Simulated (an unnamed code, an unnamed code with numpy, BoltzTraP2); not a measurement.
**Strain and the band edges of TaCuN2**

Wanted: volume and shear deformation potentials of TaCuN2, with elastic constants from the same runs. The cell was relaxed beforehand at this level; its volume lies 1.5 % under that of the starting entry.

Main program and level: unnamed code; DFT PBEsol, scalar-relativistic, plane waves, PAW.

Report form: the programs' logs are mostly left out.

## 1. Starting point

The structure is trigonal, space group R-3m (No. 166). Conventional cell: a = 3.121 Å, b = 3.121 Å, c = 17.344 Å, α = 90.00°, β = 90.00°, γ = 120.00°. Nearest to Ta lie 6 N at 2.09 Å. Nearest to Cu lie 2 N at 1.83 Å. Nearest to N lie 1 Cu at 1.83 Å and 3 Ta at 2.09 Å. Farther neighbours and most contacts between anions are not listed.

## 2. Tight relaxation

The runs that follow take small differences, which need a base closer to rest than an ordinary relaxation gives.

Input file input.yaml:

```yaml
crystal:
  lattice:
    - [1.5606927914, 0.9010664032, 5.7812226576]
    - [-1.5606927914, 0.9010664032, 5.7812226576]
    - [0.0, -1.8021328065, 5.7812226576]
  atoms:
    - { symbol: Ta, position: [0.5, 0.5, 0.5] }
    - { symbol: Cu, position: [1.0, 0.0, 0.0] }
    - { symbol: "N", position: [0.1055676604, 0.1055676604, 0.1055676604] }
    - { symbol: "N", position: [0.8944323396, 0.8944323396, 0.8944323396] }
kpoints:
  mp_grid: { grid: [15, 15, 15] }
hamiltonian:
  xc: pbesol
scf:
  occupations: { method: fixed }
output:
  forces: true
  stress: true
  eigenvalues: true
relax:
  adjacent_minimum: "off"
  f_tol: 0.001
  max_steps: 60
  cell: { stress_tol: 0.01 }
```

On the command line:

```bash
dft run input.yaml --threads 2 --pin off --max-ram 5120MiB --backend cpu --events-out ev --progress --plain --runs-dir out
```

Elapsed: 65 s, on 2 threads of Intel Xeon Platinum 8259CL at 2.50GHz (Skylake/Cascade Lake), shared host; peak memory 0.68 GiB; 2.1 min of CPU time.

Little changed from the start: no atom moved by 0.005 Å and no cell edge by 0.1 %.

Numbers from this step:

- free energy: -17154.6685 eV
- pressure: -0.001493 GPa
- energy per atom: -4288.6671 eV
- volume per atom: 12.20 Å³
- VBM k: 0.4667, 0.4667, 0.4667
- CBM k: 0.06667, 0.06667, -0.4667
- gap on the ground-state mesh: 0.4063 eV
- direct gap on the ground-state mesh: 0.8174 eV

## 3. Effective masses

The curvature is taken from levels at small steps around each extremum, in 13 directions and at two step lengths.

Input file input.yaml:

```yaml
crystal:
  lattice:
    - [1.5608004107, 0.9011285372, 5.7806876975]
    - [-1.5608004107, 0.9011285372, 5.7806876975]
    - [0.0, -1.8022570745, 5.7806876975]
  atoms:
    - { symbol: Ta, position: [0.5, 0.5, 0.5] }
    - { symbol: Cu, position: [1.0, 0.0, 0.0] }
    - { symbol: "N", position: [0.1055681483, 0.1055681483, 0.1055681483] }
    - { symbol: "N", position: [0.8944318517, 0.8944318517, 0.8944318517] }
kpoints:
  mp_grid: { grid: [15, 15, 15] }
hamiltonian:
  xc: pbesol
scf:
  occupations: { method: gaussian, width: 0.01 }
  n_extra_bands: 10
output:
  eigenvalues: true
  eigenstates:
    kpoints:
      - [0.0, 0.0, -0.5]
      - [0.001987273, -0.001987273, -0.5]
      - [0.001147352, 0.001147352, -0.502294705]
      - [0.0073602, 0.0073602, -0.4926398]
      - [0.002216515, -0.000593913, -0.501622601]
      - [0.000593913, -0.002216515, -0.498377399]
      - [0.006609662, 0.003799233, -0.494795553]
      - [-0.003799233, -0.006609662, -0.505204447]
      [... 257 more points cut here ...]
checkpoint:
  read: start.run
  write: ck
  compress: false
  write_wavefunctions: false
  write_every: 100000
```

The job ended after 18 s (2 threads; peak memory 0.69 GiB).

This step gave:

| Property | Result |
| --- | --- |
| gap | 0.3745 eV |
| direct gap on the ground-state mesh | 0.8175 eV |
| least direct gap at the extrema | 0.7617 eV |

Principal masses from central differences at 0.008 and 0.03 1/Å; none where several bands meet, where no mass tensor could be fitted or where the gap at the point is too small for a parabola. Band extrema:

```csv
band,point,k1,k2,k3,valleys in the zone,degeneracy,E - E_VBM (eV),direct gap there (eV),m1 (m_e),m2 (m_e),m3 (m_e),DOS mass of one valley (m_e),conductivity mass (m_e),non-parabolicity (1/eV)
conduction,L,0,0,-0.5,3,1,0.3745,0.7617,0.145,0.311,2.16,0.46,0.283,-
conduction,"(0.33,0.33,0.7)",0.3282,0.3282,-0.3021,6,1,0.4009,1.159,0.271,0.278,1.24,0.454,0.371,-
conduction,"(0.08,0.08,0.55)",0.0782,0.0782,-0.45,6,1,0.3901,0.8049,0.161,0.307,6.91,0.698,0.312,-
valence,T,-0.5,-0.5,-0.5,1,2,0,1.163,-,-,-,-,-,-
valence,L,0,0,-0.5,3,1,-0.3872,0.7617,-,-,-,-,-,-
```

The refined gap is 0.374 eV, 32 meV under the value on the ground-state mesh, which misses an extremum. Spin–orbit coupling is left out, and with these heavy atoms it can move the edges and change the masses.

## 4. Strained cell: uniform, +0.5 %

Uniform scaling of the cell gives the volume potentials and the stiffness against it.

The cell differs from the one that the last finished run ended in (a 6.055 → 6.085 Å, b 6.055 → 6.085 Å, c 6.055 → 6.085 Å).

Input file input.yaml:

```yaml
crystal:
  lattice:
    - [1.5686044127, 0.9056341799, 5.809591136]
    - [-1.5686044127, 0.9056341799, 5.809591136]
    - [0.0, -1.8112683599, 5.8095911359]
  atoms:
    - { symbol: Ta, position: [0.5, 0.5, 0.5] }
    - { symbol: Cu, position: [1.0, 0.0, 0.0] }
    - { symbol: "N", position: [0.1055681483, 0.1055681483, 0.1055681483] }
    - { symbol: "N", position: [0.8944318517, 0.8944318517, 0.8944318517] }
kpoints:
  mp_grid: { grid: [12, 12, 12] }
hamiltonian:
  xc: pbesol
scf:
  occupations: { method: gaussian, width: 0.01 }
  n_extra_bands: 8
output:
  forces: true
  stress: true
  eigenvalues: true
  eigenstates:
    kpoints:
      - [0.0, 0.0, 0.5]
      - [0.0, 0.5, 0.0]
      - [0.5, 0.0, 0.0]
      - [-0.32819798, -0.32819798, 0.302109328]
      - [-0.32819798, 0.302109328, -0.32819798]
      - [0.302109328, -0.32819798, -0.32819798]
      - [-0.078202651, -0.078202651, 0.450004624]
      - [-0.078202651, 0.450004624, -0.078202651]
      - [0.450004624, -0.078202651, -0.078202651]
      - [0.5, 0.5, 0.5]
  write_potential: true
  volumetric_format: npy
relax:
  adjacent_minimum: "off"
  f_tol: 0.002
  max_steps: 30
```

The job ended after 29 s (2 threads; peak memory 0.58 GiB).

Hardly anything moved in the relaxation; the energy changed by under 0.2 meV an atom.

From the run's Fermi level; bands 1 to 21 are filled. Levels at the listed points:

```csv
k1,k2,k3,band 19 (eV),band 20 (eV),band 21 (eV),band 22 (eV),band 23 (eV),band 24 (eV)
0,0,0.5,-1.234,-0.8234,-0.5778,0.2011,2.944,3.202
0,0.5,0,-1.234,-0.8234,-0.5778,0.2011,2.944,3.202
0.5,0,0,-1.234,-0.8234,-0.5778,0.2011,2.944,3.202
-0.3282,-0.3282,0.3021,-1.679,-1.153,-0.9397,0.2181,2.769,3.074
-0.3282,0.3021,-0.3282,-1.679,-1.153,-0.9397,0.2181,2.769,3.074
0.3021,-0.3282,-0.3282,-1.679,-1.153,-0.9397,0.2181,2.769,3.074
-0.0782,-0.0782,0.45,-1.286,-0.8483,-0.6046,0.2157,3.009,3.199
-0.0782,0.45,-0.0782,-1.286,-0.8483,-0.6046,0.2157,3.009,3.199
0.45,-0.0782,-0.0782,-1.286,-0.8483,-0.6046,0.2157,3.009,3.199
0.5,0.5,0.5,-2.163,-0.201,-0.201,0.9518,0.9518,2.684
```

The pressure is -3.25 GPa.

## 5. Strained cell: uniform, -0.5 %

The opposite sign, so that central differences cancel the even orders.

The cell differs from the one that the last finished run ended in (a 6.085 → 6.025 Å, b 6.085 → 6.025 Å, c 6.085 → 6.025 Å).

input.yaml: that of step 4 with these lines changed.

```diff
@@ -2,5 +2,5 @@
   lattice:
-    - [1.5686044127, 0.9056341799, 5.809591136]
-    - [-1.5686044127, 0.9056341799, 5.809591136]
-    - [0.0, -1.8112683599, 5.8095911359]
+    - [1.5529964086, 0.8966228946, 5.751784259]
+    - [-1.5529964086, 0.8966228946, 5.751784259]
+    - [0.0, -1.7932457892, 5.751784259]
   atoms:
```

Wall time 27 s (2 threads); peak memory 0.57 GiB.

No atom moved by 0.005 Å in the relaxation.

From the run's Fermi level; bands 1 to 21 are filled. Levels at the listed points:

```csv
k1,k2,k3,band 19 (eV),band 20 (eV),band 21 (eV),band 22 (eV),band 23 (eV),band 24 (eV)
0,0,0.5,-1.237,-0.7919,-0.5707,0.1731,3.076,3.372
0,0.5,0,-1.237,-0.7919,-0.5707,0.1731,3.076,3.372
0.5,0,0,-1.237,-0.7919,-0.5707,0.1731,3.076,3.372
-0.3282,-0.3282,0.3021,-1.72,-1.149,-0.9498,0.2094,2.886,3.219
-0.3282,0.3021,-0.3282,-1.72,-1.149,-0.9498,0.2094,2.886,3.219
0.3021,-0.3282,-0.3282,-1.72,-1.149,-0.9498,0.2094,2.886,3.219
-0.0782,-0.0782,0.45,-1.294,-0.8188,-0.5991,0.1901,3.154,3.367
-0.0782,0.45,-0.0782,-1.294,-0.8188,-0.5991,0.1901,3.154,3.367
0.45,-0.0782,-0.0782,-1.294,-0.8188,-0.5991,0.1901,3.154,3.367
0.5,0.5,0.5,-2.237,-0.173,-0.173,1.001,1.001,2.803
```

The pressure is 3.49 GPa.

## 6. Strained cell: along x, +0.5 %

A stretch along x gives the potentials and stresses for that axis.

input.yaml: that of step 5 with these lines changed.

```diff
@@ -2,5 +2,5 @@
   lattice:
-    - [1.5529964086, 0.8966228946, 5.751784259]
-    - [-1.5529964086, 0.8966228946, 5.751784259]
-    - [0.0, -1.7932457892, 5.751784259]
+    - [1.5686044127, 0.9011285372, 5.7806876975]
+    - [-1.5686044127, 0.9011285372, 5.7806876975]
+    - [0.0, -1.8022570745, 5.7806876975]
   atoms:
```

Wall time 53 s (2 threads); peak memory 0.83 GiB.

Hardly anything moved in the relaxation; the energy changed by under 0.2 meV an atom.

From the run's Fermi level; bands 1 to 21 are filled. Levels at the listed points:

```csv
k1,k2,k3,band 19 (eV),band 20 (eV),band 21 (eV),band 22 (eV),band 23 (eV),band 24 (eV)
0,0,0.5,-1.237,-0.8329,-0.5736,0.1941,2.975,3.243
0,0.5,0,-1.24,-0.818,-0.5908,0.1895,2.944,3.233
0.5,0,0,-1.24,-0.818,-0.5908,0.1895,2.944,3.233
-0.3282,-0.3282,0.3021,-1.696,-1.172,-0.9427,0.2245,2.788,3.103
-0.3282,0.3021,-0.3282,-1.698,-1.154,-0.9572,0.2102,2.799,3.097
0.3021,-0.3282,-0.3282,-1.698,-1.154,-0.9572,0.2102,2.799,3.097
-0.0782,-0.0782,0.45,-1.292,-0.8586,-0.6012,0.21,3.042,3.24
-0.0782,0.45,-0.0782,-1.294,-0.8434,-0.6179,0.2047,3.009,3.233
0.45,-0.0782,-0.0782,-1.294,-0.8434,-0.6179,0.2047,3.009,3.233
0.5,0.5,0.5,-2.191,-0.2074,-0.1893,0.9289,0.977,2.711
```

## 7. Strained cell: along x, -0.5 %

input.yaml: that of step 6 with these lines changed.

```diff
@@ -2,4 +2,4 @@
   lattice:
-    - [1.5686044127, 0.9011285372, 5.7806876975]
-    - [-1.5686044127, 0.9011285372, 5.7806876975]
+    - [1.5529964086, 0.9011285372, 5.7806876975]
+    - [-1.5529964086, 0.9011285372, 5.7806876975]
     - [0.0, -1.8022570745, 5.7806876975]
```

Run time: 53 s. Hardware: 2 threads; peak memory 0.83 GiB.

Hardly anything moved in the relaxation; the energy changed by under 0.2 meV an atom.

From the run's Fermi level; bands 1 to 21 are filled. Levels at the listed points:

```csv
k1,k2,k3,band 19 (eV),band 20 (eV),band 21 (eV),band 22 (eV),band 23 (eV),band 24 (eV)
0,0,0.5,-1.24,-0.7888,-0.5812,0.1726,3.039,3.324
0,0.5,0,-1.237,-0.8039,-0.5635,0.1789,3.053,3.35
0.5,0,0,-1.237,-0.8039,-0.5635,0.1789,3.053,3.35
-0.3282,-0.3282,0.3021,-1.709,-1.135,-0.953,0.1954,2.86,3.183
-0.3282,0.3021,-0.3282,-1.707,-1.153,-0.9383,0.211,2.847,3.187
0.3021,-0.3282,-0.3282,-1.707,-1.153,-0.9383,0.211,2.847,3.187
-0.0782,-0.0782,0.45,-1.295,-0.8148,-0.6088,0.188,3.115,3.32
-0.0782,0.45,-0.0782,-1.292,-0.8302,-0.5916,0.1949,3.126,3.348
0.45,-0.0782,-0.0782,-1.292,-0.8302,-0.5916,0.1949,3.126,3.348
0.5,0.5,0.5,-2.2,-0.1909,-0.1726,0.9675,1.019,2.768
```

## 8. Strained cell: along z, +0.5 %

A stretch along z gives the potentials and stresses for that axis.

input.yaml: that of step 7 with these lines changed.

```diff
@@ -2,5 +2,5 @@
   lattice:
-    - [1.5529964086, 0.9011285372, 5.7806876975]
-    - [-1.5529964086, 0.9011285372, 5.7806876975]
-    - [0.0, -1.8022570745, 5.7806876975]
+    - [1.5608004107, 0.9011285372, 5.809591136]
+    - [-1.5608004107, 0.9011285372, 5.809591136]
+    - [0.0, -1.8022570745, 5.8095911359]
   atoms:
```

Wall time 26 s (2 threads); peak memory 0.59 GiB.

From the run's Fermi level; bands 1 to 21 are filled. Levels at the listed points:

```csv
k1,k2,k3,band 19 (eV),band 20 (eV),band 21 (eV),band 22 (eV),band 23 (eV),band 24 (eV)
0,0,0.5,-1.234,-0.801,-0.5636,0.1861,3.036,3.305
0,0.5,0,-1.234,-0.801,-0.5636,0.1861,3.036,3.305
0.5,0,0,-1.234,-0.801,-0.5636,0.1861,3.036,3.305
-0.3282,-0.3282,0.3021,-1.69,-1.141,-0.932,0.2079,2.823,3.159
-0.3282,0.3021,-0.3282,-1.69,-1.141,-0.932,0.2079,2.823,3.159
0.3021,-0.3282,-0.3282,-1.69,-1.141,-0.932,0.2079,2.823,3.159
-0.0782,-0.0782,0.45,-1.288,-0.8266,-0.591,0.201,3.111,3.301
-0.0782,0.45,-0.0782,-1.288,-0.8266,-0.591,0.201,3.111,3.301
0.45,-0.0782,-0.0782,-1.288,-0.8266,-0.591,0.201,3.111,3.301
0.5,0.5,0.5,-2.173,-0.186,-0.186,0.9906,0.9906,2.74
```

## 9. Strained cell: along z, -0.5 %

The same strain reversed: the difference of the two runs gives the linear term.

input.yaml: that of step 8 with these lines changed.

```diff
@@ -2,5 +2,5 @@
   lattice:
-    - [1.5608004107, 0.9011285372, 5.809591136]
-    - [-1.5608004107, 0.9011285372, 5.809591136]
-    - [0.0, -1.8022570745, 5.8095911359]
+    - [1.5608004107, 0.9011285372, 5.751784259]
+    - [-1.5608004107, 0.9011285372, 5.751784259]
+    - [0.0, -1.8022570745, 5.751784259]
   atoms:
```

Run time: 28 s. Hardware: 2 threads; peak memory 0.57 GiB.

From the run's Fermi level; bands 1 to 21 are filled. Levels at the listed points:

```csv
k1,k2,k3,band 19 (eV),band 20 (eV),band 21 (eV),band 22 (eV),band 23 (eV),band 24 (eV)
0,0,0.5,-1.238,-0.8156,-0.5856,0.1886,2.983,3.267
0,0.5,0,-1.238,-0.8156,-0.5856,0.1886,2.983,3.267
0.5,0,0,-1.238,-0.8156,-0.5856,0.1886,2.983,3.267
-0.3282,-0.3282,0.3021,-1.709,-1.161,-0.9583,0.2198,2.831,3.132
-0.3282,0.3021,-0.3282,-1.709,-1.161,-0.9583,0.2198,2.831,3.132
0.3021,-0.3282,-0.3282,-1.709,-1.161,-0.9583,0.2198,2.831,3.132
-0.0782,-0.0782,0.45,-1.293,-0.8417,-0.6134,0.2051,3.052,3.263
-0.0782,0.45,-0.0782,-1.293,-0.8417,-0.6134,0.2051,3.052,3.263
0.45,-0.0782,-0.0782,-1.293,-0.8417,-0.6134,0.2051,3.052,3.263
0.5,0.5,0.5,-2.226,-0.1885,-0.1885,0.9615,0.9615,2.746
```

## 10. Deformation potentials

Levels of different cells share no zero. Differences between bands need none; single edges are taken against a deep semicore band.

This step: DFT PBEsol, scalar-relativistic, plane waves, PAW (unnamed code with numpy post-processing).

Numbers from this step:

* modulus for uniform scaling (Voigt): 224.9 GPa
* conduction volume potential: -1.764 eV, from the deepest semicore band
* valence volume potential: -3.629 eV, from the deepest semicore band
* longitudinal constants: 376.6, 376.6, 522.2 GPa, along x, y and z of the run's Cartesian frame, ions relaxed
* effective acoustic potentials: 4.43, 4.63 eV, electrons and holes, as the scattering model takes them: the volume part, with a shear part where a uniaxial potential or b and d were obtained; below cubic symmetry the r.m.s. over the strain directions that were run, each counted once
* bulk modulus: 217 GPa
* volume deformation potential of the gap: 1.865 eV, dE_gap/dlnV
* pressure coefficient of the gap: -10.7 meV/GPa

Central differences at +-0.005; hydro per unit volume strain; mean over a degenerate set; potential at the nuclei: smooth potential under a Gaussian of 0.2 Å, mean over atoms; neither reference gives absolute potentials. Deformation, by row:

```csv
strain,band,point,kx (Å⁻¹),ky (Å⁻¹),kz (Å⁻¹),"dE/d(strain), from the electrostatic potential at the nuclei (eV)",the same from the deepest semicore band (eV),lowest branch less the mean (eV),highest branch less the mean (eV)
hydro,conduction,L,0,1.162,-0.181,-,-1.764,-,-
hydro,conduction,"(0.33,0.33,0.7)",0,0.859,-0.491,-,-2.407,-,-
hydro,conduction,"(0.08,0.08,0.55)",0,1.097,-0.256,-,-1.843,-,-
hydro,valence,T,0,0,-0.543,-,-3.629,0,0
xx,conduction,L,0,1.162,-0.181,-,1.193,-,-
xx,conduction,L,1.006,-0.581,-0.181,-,0.112,-,-
xx,conduction,"(0.33,0.33,0.7)",0,0.859,-0.491,-,1.96,-,-
xx,conduction,"(0.33,0.33,0.7)",0.744,-0.43,-0.491,-,-1.021,-,-
xx,conduction,"(0.08,0.08,0.55)",0,1.097,-0.256,-,1.249,-,-
xx,conduction,"(0.08,0.08,0.55)",0.95,-0.548,-0.256,-,0.029,-,-
xx,valence,T,0,0,-0.543,-,-2.603,-1.816,1.816
zz,conduction,L,0,1.162,-0.181,-,-6.231,-,-
zz,conduction,"(0.33,0.33,0.7)",0,0.859,-0.491,-,-7.167,-,-
zz,conduction,"(0.08,0.08,0.55)",0,1.097,-0.256,-,-6.39,-,-
zz,valence,T,0,0,-0.543,-,-5.73,0,0
```

One per cent more volume, by uniform scaling, moves the gap of 0.37 eV by +19 meV.

## 11. Outcome

| Item | Value |
| --- | --- |
| modulus for uniform scaling (Voigt) | 224.9 GPa |
| conduction volume potential | -1.764 eV, from the deepest semicore band |
| valence volume potential | -3.629 eV, from the deepest semicore band |
| longitudinal constants | 376.6, 376.6, 522.2 GPa, along x, y and z of the run's Cartesian frame, ions relaxed |
| effective acoustic potentials | 4.43, 4.63 eV, electrons and holes, as the scattering model takes them: the volume part, with a shear part where a uniaxial potential or b and d were obtained; below cubic symmetry the r.m.s. over the strain directions that were run, each counted once |
| bulk modulus | 217 GPa |
| volume deformation potential of the gap | 1.865 eV, dE_gap/dlnV |
| pressure coefficient of the gap | -10.7 meV/GPa |

What this shows: The gap changes by 1.86 eV per unit of uniform volume strain, and by -11 meV per GPa of hydrostatic pressure. Uniform shrinking of the cell narrows the gap. Pressure strains the axes unevenly, so the pressure coefficient follows from the strain along each axis and is not the volume potential over the bulk modulus. Differences between bands need no reference. Shifts of a single edge depend on the reference, and the one used here is not absolute. Spin–orbit coupling is left out, which can shift and split bands of the heavier elements. Below cubic symmetry pressure strains the axes unequally, so the pressure coefficient is built from the potentials along the axes and differs from −a/B.

[Launcher and loader lines and one remark on files are left out of these logs.]

[Logs are printed without paths, hosts, clocks, repeated set-up lines and the standing remarks that a program may print on its own settings, such as how far it seeks lower states.]

[Hosts, paths, dates, database ids (printed as entryN), source tags and the programs' standing remarks are cut or masked in the printed files.]
